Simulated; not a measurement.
**Second-order optical response of ZnCl2 (model structure)**

How strongly does ZnCl2 (model structure) double the frequency of light? The cell was made here by substitution or stacking, whether or not such a phase is known.

Calculated with an electronic-structure code; DFT, PBE, plane-wave PAW, default files, scalar-relativistic, independent-particle optical response without local fields.

Most raw output is cut from this account.

### 1. The starting structure

The cell holds 3 atoms: 1 Zn and 2 Cl. Its edges and angles: a = 3.881 Å, b = 3.878 Å, c = 29.121 Å, α = 90.0°, β = 90.0°, γ = 89.9°. All Cd replaced by Zn in a single layer of CdCl2. Vacuum lies along c. The height across the vacuum is the one that the program set for its solve, not the one typed.

Coordinates:

```cif
data_structure
_symmetry_space_group_name_H-M 'P 1'
_symmetry_Int_Tables_number 1
_cell_length_a 3.8812
_cell_length_b 3.8781
_cell_length_c 29.1205
_cell_angle_alpha 90.000
_cell_angle_beta 90.000
_cell_angle_gamma 89.909
_cell_volume 438.31
loop_
_atom_site_label
_atom_site_type_symbol
_atom_site_fract_x
_atom_site_fract_y
_atom_site_fract_z
_atom_site_occupancy
Zn1 Zn 0.00859 0.49801 0.32323 1
Cl2 Cl 0.00000 0.00000 0.27748 1
Cl3 Cl 0.50759 0.51475 0.36883 1
```

### 2. Relaxation

Spectra hang on bond lengths, so the cell is first brought to its minimum.

This step: DFT, PBE, plane-wave PAW, default files, scalar-relativistic, relaxation.

The input, input.yaml:

```yaml
crystal:
  lattice:
    - [3.88116114, 0.0, 0.0]
    - [0.0061803, 3.87814269, 0.0]
    - [0.0, 0.0, 18.82076046]
  atoms:
    - { symbol: Zn, position: [0.00858746, 0.49800599, 0.50011409] }
    - { symbol: Cl, position: [0.0, 0.0, 0.42932621] }
    - { symbol: Cl, position: [0.50758646, 0.51474692, 0.57067379] }
  periodic: [true, true, false]
kpoints:
  mp_grid: { grid: [7, 7, 1] }
scf:
  occupations: { method: fermi_dirac, width: 0.05 }
hamiltonian:
  xc: pbe
  pseudopotentials: { kind: paw }
output:
  forces: true
  stress: true
relax:
  f_tol: 0.02
  max_steps: 50
  cell: {}
```

The run is started by

```bash
$ dft run input.yaml --threads 4 --pin off --max-ram 8192MiB --backend cpu --events-out ev --progress --plain --runs-dir out
```

The job ended after 11 s (4 threads of Intel Xeon 6975P-C (Granite Rapids), shared host; peak memory 0.76 GiB; 40 s of CPU time).

With the open boundary the program solves in a cell lengthened to 29.1 Å along the normal; volumes below are of that cell.

The steps of the relaxation:

| step | energy less that of the first step (eV) | largest force component (eV/Å) | volume (Å³) |
| --- | --- | --- | --- |
| 1 | 0.0000 | 0.2715 | 438.31 |
| 2 | -0.0272 | 0.1081 | 429.61 |
| 3 | -0.0495 | 0.0822 | 408.13 |
| 4 | -0.0512 | 0.0107 | 404.90 |
| 5* | -0.0499 | 0.0112 | 404.90 |

Relaxation steps marked * repeat the geometry before them on a plane-wave basis chosen anew for their cell, so energy and pressure can jump there.

| cell as run | before | after | change |
| --- | --- | --- | --- |
| a (Å) | 3.881 | 3.729 | -3.9 % |
| b (Å) | 3.878 | 3.729 | -3.8 % |
| γ (°) | 89.91 | 89.93 | +0.0 % |

The atoms that moved most (Å, along periodic axes as changes of fractional coordinates times the final cell, across vacuum about the mean position):

| atom | dx | dy | dz | length |
| --- | --- | --- | --- | --- |
| Cl3 | -0.008 | -0.039 | 0.026 | 0.047 |
| Cl2 | 0.020 | 0.016 | -0.024 | 0.035 |
| Zn1 | -0.012 | 0.023 | -0.001 | 0.026 |

Final coordinates:

```xyz
3
Lattice="3.7287 -0.0008 0.0000 0.0052 3.7290 0.0000 0.0000 0.0000 29.1205" Properties=species:S:1:pos:R:3
Zn    0.0228    1.8800    9.4111
Cl    0.0200    0.0157    8.0559
Cl    1.8871    1.8804   10.7663
```

The relaxation ends with a largest force component of 0.011 eV/Å.

### 3. Ground state and bands

First the ground state: is it a metal or has it a gap?

This step: DFT, PBE, plane-wave PAW, default files, scalar-relativistic, ground state.

The input, input.yaml:

```yaml
crystal:
  lattice:
    - [3.7287133364, -0.0007849155, 0.0]
    - [0.0051532395, 3.7289627525, 0.0]
    - [0.0, 0.0, 29.1205378896]
  atoms:
    - { symbol: Zn, position: [0.0054296704, 0.5041585755, 0.323175697] }
    - { symbol: Cl, position: [0.0053482256, 0.0042201703, 0.2766415184] }
    - { symbol: Cl, position: [0.505396024, 0.5043741642, 0.3697145994] }
  periodic: [true, true, false]
kpoints:
  mp_grid: { grid: [7, 7, 1] }
  band_path:
    path:
      - [0.0, 0.0, 0.0]
      - [0.0, 0.5, 0.0]
      - [0.499415, 0.50058508, 0.0]
      - [0.5, 0.5, 0.0]
      - [0.500585, 0.49941492, 0.0]
      - [0.5, 0.0, 0.0]
      - [0.0, 0.0, 0.0]
    npoints: 10
scf:
  occupations: { method: fermi_dirac, width: 0.05 }
  n_extra_bands: 7
hamiltonian:
  xc: pbe
  pseudopotentials: { kind: paw }
output:
  forces: true
  stress: true
  populations: true
  write_bands: true
  write_density: true
  write_potential: true
  elf: true
  volumetric_format: npy
```

Wall time 6 s (4 threads); peak memory 0.8 GiB.

This step gave:

* free energy: -5481.4785 eV
* Fermi energy: -5.625 eV
* gap by band count: 4.250 eV
* electrons: 26
* symmetry operations: 1
* gap on the k-mesh: 4.250 eV
* gap on the path: 4.250 eV
* least direct gap on the path: 4.251 eV

There is a gap, 4.25 eV on the path. The cell is left with forces up to 0.01 eV/Å after its relaxation.

### 4. Spectrum

The spectrum is a sum over vertical transitions between filled and empty bands at the fixed density, so many empty bands are needed.

This step: DFT, PBE, plane-wave PAW, default files, scalar-relativistic, independent-particle optical response without local fields.

input.yaml, the sections that differ from step 3:

```yaml
kpoints:
  mp_grid: { grid: [7, 7, 1] }
scf:
  occupations: { method: fixed }
output:
  optics:
    e_range: [0, 12]
    de: 0.05
    sigma: 0.15
    nscf_kmesh: { grid: [14, 14, 1] }
    bands: { spectra_wanted_up_to: 12 }
# crystal, hamiltonian: as in step 3
```

Run time: 52 s. Hardware: 4 threads; peak memory 2.4 GiB; 3.4 min of CPU time.

Numbers from this step:

- static polarisability along x: 1.059 Å
- onset (0.5 % absorbance, or the direct gap if higher): 4.251 eV
- strongest absorbance peak: 10.62 eV
- peak absorbance: 15.17 %
- least direct gap on the mesh: 4.251 eV
- bands summed: 46
- spectra valid up to: 16.44 eV
- program's estimate of the k-sum error in Im epsilon: 0.05 %
- electrons in the f-sum: 12.54

Table of absorbance of the free sheet, E ∥ x or y by photon energy; read off at these points:

| photon energy (eV) | absorbance of the free sheet, E ∥ x or y (%) |
| --- | --- |
| 3.750 | 0 |
| 4.000 | 0.0121 |
| 4.250 | 0.697 |
| 4.500 | 1.39 |
| 4.750 | 1.42 |
| 5.000 | 1.52 |
| 5.250 | 1.53 |
| 5.500 | 1.81 |
| 5.750 | 2.56 |
| 6.000 | 6.65 |
| 6.100 | 8.44 |
| 6.250 | 6.90 |
| 6.500 | 4.19 |
| 6.750 | 3.35 |
| 7.000 | 3.03 |
| 7.250 | 3.72 |
| 7.500 | 5.78 |
| 7.750 | 6.48 |
| 8.000 | 8.69 |
| 8.250 | 10.4 |
| 8.500 | 11.7 |
| 8.750 | 8.96 |
| 9.000 | 7.07 |
| 9.250 | 8.91 |
| 9.500 | 10.8 |
| 9.600 | 11.3 |
| 9.750 | 9.50 |
| 10.000 | 8.02 |
| 10.250 | 11.7 |
| 10.500 | 13.9 |
| 10.600 | 15.1 |
| 10.750 | 14.2 |
| 11.000 | 13.9 |
| 11.250 | 11.3 |
| 11.500 | 9.04 |
| 11.750 | 8.41 |
| 12.000 | 6.74 |

### 5. Second-order susceptibility

Perturbation theory gives the static χ(2) as a third derivative of the energy, with local fields and without empty bands; it vanishes with a centre of inversion.

This step: DFT, PBE, plane-wave PAW, default files, scalar-relativistic, static second-order response by perturbation theory.

Changes to input.yaml since step 4:

```diff
@@ -17,8 +17,3 @@
   pseudopotentials: { kind: paw }
-output:
-  optics:
-    e_range: [0, 12]
-    de: 0.05
-    sigma: 0.15
-    nscf_kmesh: { grid: [14, 14, 1] }
-    bands: { spectra_wanted_up_to: 12 }
+dielectric:
+  raman: true
```

Elapsed: 95 s, on 4 threads; peak memory 2 GiB.

Read-outs, printed or worked out from the files:

| Item | Value |
| --- | --- |
| largest chi(2) component at low energy | 0.7303 nm pm/V |

Static second-order susceptibility, cell value times cell height. Chi2, by row:

| component | χ(2) (nm·pm/V) |
| --- | --- |
| xxz | 0.73 |
| yyz | -0.73 |

### 6. Results

```
gap on the path                                                      : 4.25 eV
least direct gap on the path                                         : 4.25 eV
static polarisability along x                                        : 1.06 Å
onset (0.5 % absorbance, or the direct gap if higher)                : 4.25 eV
strongest absorbance peak                                            : 10.6 eV
peak absorbance                                                      : 15.2 %
largest chi(2) component at low energy (second-order susceptibility) : 0.730 nm pm/V
```

What this shows: The largest component at low energy is 0.730 nm pm/V. In the base spectrum excitons and phonon-assisted transitions are missing, and so are local fields; PBE gaps are as a rule too small, which pulls the onset down and the polarisability up. In the base run ε includes the program's bounded estimate of what the bands above those summed add. In the base run the cell is 29.1 Å high, and the in-plane polarisability is (ε − 1) times that height over 4π; a run in another cell uses its own height.

[Logs are printed without paths, hosts, clocks, repeated set-up lines and the standing remarks that a program may print on its own settings, such as how far it seeks lower states.]

[Hosts, paths, dates, database ids (printed as entryN), source tags and the programs' standing remarks are cut or masked in the printed files.]
